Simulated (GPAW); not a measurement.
Some values are withheld and marked by numbers in brackets.

```
NaCuO2 (C2/m): G0W0 with GPAW, start to end
1.0
     3.17703   -1.37400    0.00000
     3.17703    1.37400    0.00000
    -3.12159    0.00000    5.24582
Na Cu O
1 1 2
Direct
  0.50000 0.50000 0.50000
  0.00000 0.00000 0.00000
  0.65500 0.65500 0.23000
  0.34500 0.34500 0.77000
# method: DFT, LDA, plane waves, PAW (and 1 further level or step)
# program: GPAW 26.7.0
# settings of one run: cutoff 600 eV, GPAW PAW setups 1.2.1 data release, 4×4×2 k-mesh, nbands 164
# cost: 4 runs, 82 s in all on 4 MPI ranks of Arm Neoverse V1, shared host (the runs of this entry)
# notes: The cell and positions come from the Crystallography Open Database and are kept as given unless a step says otherwise. Limits: no spin polarisation. Only 3 of the mesh’s irreducible points were corrected, so a valley elsewhere could overtake. Bands and cutoff are finite, so the gap is not at the basis limit. The miss can reach some tenths of an eV and take either sign; the mesh is an error of its own. The 4×4×2 mesh is coarse for this cell, which bears on the long-range parts of exchange and screening.
# LDA gap: [1]
# G0W0 gap on the mesh: 2.26 eV
# G0W0 gap over the zone (rigid shift): 2.04 eV
# GW settings: 4×4×2 mesh, 71 bands, screening to 78 eV, Godby-Needs plasmon pole
# known limits: not at the basis limit; d shell near the gap, gap tends to lie low; coarse k mesh
```

**Question.** What are the withheld values?

[1] LDA gap (NaCuO2): 0.31 eV, indirect. A denser mesh or path gives a starting gap of 0.31 eV: the GW mesh misses a band edge, so its gaps are not the fundamental one.

[Paths, hosts, dates, memory and timing lines, banners, echoed tables and standing remarks are left out of the program output.]

[Logs are printed without paths, hosts, clocks, repeated set-up lines and the standing remarks that a program may print on its own settings, such as how far it seeks lower states.]

[Runs of the session that timed out or met a known fault of the program may be left out.]

[Hosts, paths, dates, database ids (printed as entryN), source tags and the programs' standing remarks are cut or masked in the printed files.]
